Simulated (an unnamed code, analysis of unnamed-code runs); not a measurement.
# Does Ba_K go to the (111) surface of K2Te?, part 2 of 3

Question: does neutral Ba_K prefer the (111) surface of K2Te or the inside, and by how much? The same defect is put at one site in each of several layers from the top towards the middle of one slab. Model: a cell of 36 host atoms with 1 K taken out and 1 Ba put in.

unnamed code; plane-wave PAW DFT, PBE; a slab with vacuum, neutral defects.

So far. Step 2 (The clean slab): On a dense mesh the slab's energy differs by under 1 meV an atom, so the sampling is kept; the layers are compared at one sampling, where most of this error should cancel, which was not tested. Step 3 (Does the supercell reconstruct?): Atoms end at most 0.01 Å from the small cell's positions, so the small cell's structure is at least a local minimum.

## Step 4: The defect, layer by layer

Level of this step: plane-wave PAW DFT, PBE, periodic cell with vacuum; relaxation of a neutral defect in a slab (unnamed code).

Each layer's defect is relaxed from random displacements. Layer 1 is shown in full.

layer1_M1.relax/input.yaml

```yaml
crystal:
  lattice:
    - [11.571628, 0.0, 0.0]
    - [5.785814, 10.021324, 0.0]
    - [0.0, 0.0, 25.0]
  atoms:
    - { symbol: K, position: [0.16663376, 0.1672507, 0.3574754] }
    - { symbol: K, position: [-0.00011643, 3.032e-05, 0.54829729] }
    - { symbol: Ba, position: [0.33330773, 0.33243983, 0.73565771] }
    - { symbol: K, position: [0.33301658, 0.33369607, 0.45146407] }
    - { symbol: K, position: [0.16663082, 0.1660513, 0.64233216] }
    - { symbol: K, position: [3.35e-05, 0.000408, 0.26385126] }
    - { symbol: Te, position: [-2.964e-05, -0.00071709, 0.69196985] }
    - { symbol: Te, position: [0.33312837, 0.33387158, 0.30780008] }
    - { symbol: Te, position: [0.16632206, 0.16669741, 0.4998296] }
    - { symbol: K, position: [0.16650331, 0.66728104, 0.35742637] }
    - { symbol: K, position: [-0.00034782, 0.49960039, 0.54827809] }
    - { symbol: K, position: [0.33340439, 0.83220513, 0.73582391] }
    - { symbol: K, position: [0.33317638, 0.83353359, 0.45140594] }
    - { symbol: K, position: [0.16642852, 0.66606603, 0.64220555] }
    - { symbol: K, position: [-0.00011806, 0.50043828, 0.26391454] }
    - { symbol: Te, position: [-0.00016257, 0.49930468, 0.69189596] }
    - { symbol: Te, position: [0.33314912, 0.83390027, 0.30780414] }
    - { symbol: Te, position: [0.16635549, 0.66665294, 0.49988916] }
    - { symbol: K, position: [0.66647267, 0.16700062, 0.35742113] }
    - { symbol: K, position: [0.49952215, 8.595e-05, 0.54825815] }
    - { symbol: K, position: [0.83295184, 0.33272927, 0.73586942] }
    - { symbol: K, position: [0.83303583, 0.33338032, 0.45126724] }
    - { symbol: K, position: [0.66677318, 0.16578252, 0.64215803] }
    - { symbol: K, position: [0.49970931, 0.00053437, 0.263848] }
    - { symbol: Te, position: [0.50003265, -0.00076086, 0.69190617] }
    - { symbol: Te, position: [0.83321722, 0.33371433, 0.30771428] }
    - { symbol: Te, position: [0.66630359, 0.16672664, 0.49976254] }
    - { symbol: K, position: [0.66671301, 0.66710811, 0.35737516] }
    - { symbol: K, position: [0.49978846, 0.50000689, 0.54822784] }
    - { symbol: K, position: [0.83346993, 0.83242186, 0.73587579] }
    - { symbol: K, position: [0.83328512, 0.83323752, 0.45142338] }
    - { symbol: K, position: [0.66647947, 0.66634018, 0.64216502] }
    - { symbol: K, position: [0.4998714, 0.50031123, 0.26404112] }
    - { symbol: Te, position: [0.50002038, 0.49921229, 0.69186614] }
    - { symbol: Te, position: [0.8332086, 0.83377558, 0.30769877] }
    - { symbol: Te, position: [0.66634748, 0.66676915, 0.49981331] }
basis:
  ecutwfc: 420
  xc_grid: 2
hamiltonian:
  xc: pbe
kpoints:
  mp_grid: { grid: [2, 2, 1] }
magnetization:
  spin_polarized: true
  initial_magnetization: 1
  spin_locking: { lock_magnetization: hard }
scf:
  occupations: { method: fermi_dirac, width: 0.01 }
  max_iter: 100
output:
  forces: true
relax:
  f_tol: 0.03
  max_steps: 90
  random_displacement: { amplitude: 0.05, seed: 6928 }
```

On the command line:

```bash
$ dft run input.yaml --threads 8 --pin off --max-ram 15073MiB --backend cpu --events-out ev --progress --plain --runs-dir out
```

Numbers of over 12 decimals in the logs are rounded to 6 here.

The program printed:

```text
[...]
Crystal: 36 atoms, lattice volume = 2899.076 Å³
Basis set: ecut = 420 eV, 56585 PW (Γ), exchange–correlation on 160×160×360 points (8 copies of the dense FFT grid, shifted against one another)
Bands: 246, of which v1, the nominal top of the filled ones, is band 205 counted from 1 (204 counted from 0)
Symmetry: 1 space group operations
k-points: 4
[...]
Starting moments: Σ|m| = 1 μB on 36 of 36 sites
[...]
SCF iter   1: F=—  HF=-125123.308738 eV  |F-HF|=—  |Δ(HF+E_count)|=         —  Δρ=7.67e-3 (↑7.62e-3 ↓7.67e-3)  dr2=3.29e1  dr2_m=1.60e-2  M=1.000 μB ∫|m|=1.002 μB  β_m=0.30  ethr=3.10e-3  ⟨swp⟩=10.2  Hψ=10397  notcnv=0  defer=86
[...]
spin=Collinear: Resta preconditioning applied to the charge; magnetization (m = ρ↑ − ρ↓) channel mixes plain (no charge-response kernel on spin).
SCF iter   2: F=—  HF=-125115.966674 eV  |F-HF|=—  |Δ(HF+E_count)|=    7.34e0  Δρ=4.78e-3 (↑4.78e-3 ↓4.73e-3)  dr2=1.21e1  dr2_m=1.55e-2  M=1.000 μB ∫|m|=1.006 μB  β_m=0.51  ethr=3.10e-3  ⟨swp⟩=3.0  Hψ=2673  notcnv=0  defer=272
[...]
SCF iter  10: F=-125112.934103 eV  HF=-125112.934103 eV  |F-HF|=3.74e-7  |Δ(HF+E_count)|=   1.13e-5  Δρ=3.23e-6 (↑3.17e-6 ↓3.23e-6)  dr2=4.31e-6  dr2_m=1.16e-8  M=1.000 μB ∫|m|=1.031 μB  ethr=5.35e-9  ⟨swp⟩=4.5  Hψ=5249  notcnv=0
SCF 1 converged in 10 iterations: F = -125112.934103 eV  dr2 = 4.31e-6
[...]
relax step   1: F+E_penalty+E_count = -125112.93410255 eV  Δ(F+E_penalty+E_count) = +0.000e0 eV  max|allowed force component| = 2.630e-1 eV/Å  Δτ_max = 0.0000 Å  (10 SCF iters, dr2 threshold 2.25e-5 eV, accepted)
[...]
relax step   2: F+E_penalty+E_count = -125113.03626481 eV  Δ(F+E_penalty+E_count) = -1.022e-1 eV  max|allowed force component| = 1.001e-1 eV/Å  Δτ_max = 0.0649 Å  (6 SCF iters, dr2 threshold 4.32e-6 eV, accepted)
[...]
relax step   4: F+E_penalty+E_count = -125113.07633727 eV  Δ(F+E_penalty+E_count) = -9.644e-3 eV  max|allowed force component| = 2.108e-2 eV/Å  Δτ_max = 0.0533 Å  (8 SCF iters, accepted)
SCF converged after 8 iterations
Stability checked in part: among states of this total moment the steps that led to this state did not find it unstable. No probe was made; neither looks for a lower state of another moment (fixed_total_moment; see scf.lower_state_search)
Magnetization: 1.0000 μB (205.0000 up, 204.0000 down)
Absolute magnetization: 1.0316 μB (∫|ρ↑−ρ↓|, with the PAW one-centre terms)
[...]
Per-site moments (μB) at R_I (Å): [(0.00062407, 1.468253), (0.00119649, 1.456853), (0.087099, 1.415762), [... 33 left out ...]
Free energy (F): -125113.076337 eV
[...]
Internal energy: -125113.075983 eV  (E = F + TS)
E sigma→0 (E₀):  -125113.076160 eV
Entropy (-TS):   -0.000355 eV (-0.010 meV/atom)
Fermi energy:    2.019359 (↑ 2.175564, ↓ 0.942490) eV
[...]
--- Forces (eV/Å), atoms counted from 1 ---
  atom   1  K     -0.00145223    -0.00157590    -0.00785844
  atom   2  K     -0.00177442     0.00000062    -0.00556598
  atom   3  Ba    -0.00246294    -0.00034418     0.02107503
  atom   4  K      0.00049724    -0.00188835    -0.00680044
  atom   5  K     -0.00164879     0.00113204     0.00121001
  atom   6  K     -0.00168267     0.00092622    -0.00296754
  atom   7  Te    -0.00110496     0.00258460     0.00123179
  atom   8  Te    -0.00287904     0.00340757     0.01344729
  atom   9  Te    -0.00038591     0.00311470     0.00649986
  atom  10  K      0.00028694     0.00104274    -0.00646727
  atom  11  K      0.00202189    -0.00046668     0.00492428
  atom  12  K      0.00270136     0.00332362    -0.00087944
  atom  13  K      0.00031994     0.00025483    -0.00653278
  atom  14  K      0.00365903     0.00162510     0.00405685
[...]
atom  32  K     -0.00184164     0.00099279     0.00658556
  atom  33  K     -0.00259149     0.00232899    -0.00444902
  atom  34  Te     0.01027387     0.00426737    -0.01142068
  atom  35  Te     0.00130010    -0.00511939     0.01271639
  atom  36  Te     0.00236384    -0.00127004     0.00666410
  max |Σ_I F_I| component: 1.46e-5 eV/Å
--- Relaxed structure (4 steps of the walk, 4 accepted, 0 SCFs on fresh bases) ---
  F+E_penalty+E_count = -125113.07633727 eV   max|allowed force component| = 2.108e-2 eV/Å
  atoms:
    - { symbol: K, position: [0.166661, 0.166989, 0.355887] }
    - { symbol: K, position: [-0.000179, 0.000159, 0.545244] }
    - { symbol: Ba, position: [0.333155, 0.333707, 0.734861] }
    - { symbol: K, position: [0.333072, 0.333576, 0.450045] }
    - { symbol: K, position: [0.163128, 0.163207, 0.639109] }
    - { symbol: K, position: [3.5616740180826915e-5, 0.000162, 0.262553] }
    - { symbol: Te, position: [-0.000316, 0.000218, 0.690904] }
    - { symbol: Te, position: [0.333362, 0.333432, 0.306479] }
    - { symbol: Te, position: [0.166176, 0.166168, 0.498262] }
    - { symbol: K, position: [0.166544, 0.666751, 0.355763] }
    - { symbol: K, position: [0.003867, 0.497781, 0.547707] }
    - { symbol: K, position: [0.327452, 0.835798, 0.742468] }
    - { symbol: K, position: [0.334563, 0.832646, 0.450229] }
    - { symbol: K, position: [0.162270, 0.673762, 0.638941] }
    - { symbol: K, position: [-0.000393, 0.500231, 0.261828] }
    - { symbol: Te, position: [0.005616, 0.497195, 0.694498] }
    - { symbol: Te, position: [0.333921, 0.833321, 0.306958] }
    - { symbol: Te, position: [0.166068, 0.667467, 0.498259] }
    - { symbol: K, position: [0.666300, 0.166806, 0.355848] }
    - { symbol: K, position: [0.497684, 0.004163, 0.547879] }
    - { symbol: K, position: [0.835678, 0.328310, 0.742728] }
[...]
- { symbol: Te, position: [0.496766, 0.006151, 0.694621] }
    - { symbol: Te, position: [0.832928, 0.334117, 0.307065] }
    - { symbol: Te, position: [0.667034, 0.166477, 0.498272] }
[...]
- { symbol: K, position: [0.497549, 0.498407, 0.547938] }
    - { symbol: K, position: [0.835720, 0.837022, 0.742928] }
    - { symbol: K, position: [0.832469, 0.832658, 0.450373] }
    - { symbol: K, position: [0.666793, 0.666923, 0.644197] }
    - { symbol: K, position: [0.500399, 0.500168, 0.261981] }
    - { symbol: Te, position: [0.496737, 0.497437, 0.694451] }
    - { symbol: Te, position: [0.832751, 0.833328, 0.306984] }
    - { symbol: Te, position: [0.666331, 0.666847, 0.502102] }
```

Elapsed: 4.7 min, on 8 threads of Arm Neoverse V1, shared host; peak memory 11 GiB; 36 min of CPU time.

Relaxation path:

| step | energy less that of the first step (eV) | largest force component (eV/Å) |
| --- | --- | --- |
| 1 | 0.0000 | 0.2630 |
| 2 | -0.1022 | 0.1001 |
| 3 | -0.1326 | 0.0734 |
| 4 | -0.1422 | 0.0211 |

The atoms that moved most (Å, from the sites as typed, ahead of the random displacement, the mean shift of all atoms taken out):

| atom | dx | dy | dz | length |
| --- | --- | --- | --- | --- |
| K30 | 0.052 | 0.043 | 0.182 | 0.194 |
| K21 | 0.005 | -0.047 | 0.177 | 0.183 |
| K12 | -0.049 | 0.033 | 0.172 | 0.182 |
| K14 | -0.004 | 0.074 | -0.076 | 0.106 |
| K5 | -0.058 | -0.031 | -0.075 | 0.099 |
| Te25 | 0.001 | 0.067 | 0.074 | 0.099 |
| K23 | 0.060 | -0.025 | -0.073 | 0.098 |
| Te16 | 0.054 | -0.024 | 0.071 | 0.092 |

The relaxed structure:

```xyz
36
Lattice="11.5716 0.0000 0.0000 5.7858 10.0213 0.0000 0.0000 0.0000 25.0000" Properties=species:S:1:pos:R:3
K     2.8947    1.6734    8.8972
K    -0.0012    0.0016   13.6311
Ba    5.7859    3.3442   18.3715
K     5.7842    3.3429   11.2511
K     2.8319    1.6355   15.9777
K     0.0013    0.0016    6.5638
Te   -0.0024    0.0022   17.2726
Te    5.7867    3.3414    7.6620
Te    2.8843    1.6652   12.4566
K     5.7849    6.6817    8.8941
K     2.9248    4.9884   13.6927
K     8.6249    8.3758   18.5617
K     8.6890    8.3442   11.2557
K     5.7760    6.7520   15.9735
K     2.8897    5.0130    6.5457
Te    2.9417    4.9826   17.3625
Te    8.6854    8.3510    7.6739
Te    5.7835    6.6889   12.4565
K     8.6753    1.6716    8.8962
K     5.7831    0.0417   13.6970
K    11.5697    3.2901   18.5682
K    11.5681    3.3558   11.2578
K     8.7361    1.6390   15.9751
K     5.7854   -0.0010    6.5452
Te    5.7840    0.0616   17.3655
Te   11.5715    3.3483    7.6766
Te    8.6819    1.6683   12.4568
K    11.5725    6.6833    8.9294
K     8.6411    4.9947   13.6984
K    14.5135    8.3881   18.5732
K    14.4506    8.3443   11.2593
K    11.5746    6.6835   16.1049
K     8.6843    5.0123    6.5495
Te    8.6261    4.9850   17.3613
Te   14.4578    8.3511    7.6746
Te   11.5688    6.6827   12.5525
```

Neighbours of Ba3 at the end:

| atom | distance (Å) |
| --- | --- |
| Te34 | 3.432 |
| Te25 | 3.433 |
| Te16 | 3.434 |
| K23 | 4.166 |
| K14 | 4.167 |
| K5 | 4.168 |
| K29 | 5.720 |
| K20 | 5.723 |
| K11 | 5.725 |
| K12 | 5.780 |

All relaxations:

| layer | depth (Å) | moment (μB) | outcome | structures computed | largest displacement from the input (Å) | time |
| --- | --- | --- | --- | --- | --- | --- |
| 1 | 0.01 | 1 | converged | 4 | 0.19 | 4.7 min |
| 2 | 2.34 | 1 | converged | 6 | 0.33 | 6.5 min |
| 3 | 4.69 | 1 | converged | 10 | 0.28 | 16 min |

The relaxation ends 4.0 meV an atom lower than the displaced start, with a largest force component of 0.021 eV/Å.

(Part 2 of 3 ends here.)

[Logs are printed without paths, hosts, clocks, repeated set-up lines and the standing remarks that a program may print on its own settings, such as how far it seeks lower states.]

[Hosts, paths, dates, database ids (printed as entryN), source tags and the programs' standing remarks are cut or masked in the printed files.]

[Maps of the electrostatic potential energy from the unnamed code leave out the sawtooth potential of an applied field or a dipole correction, so their vacuum need not be flat.]
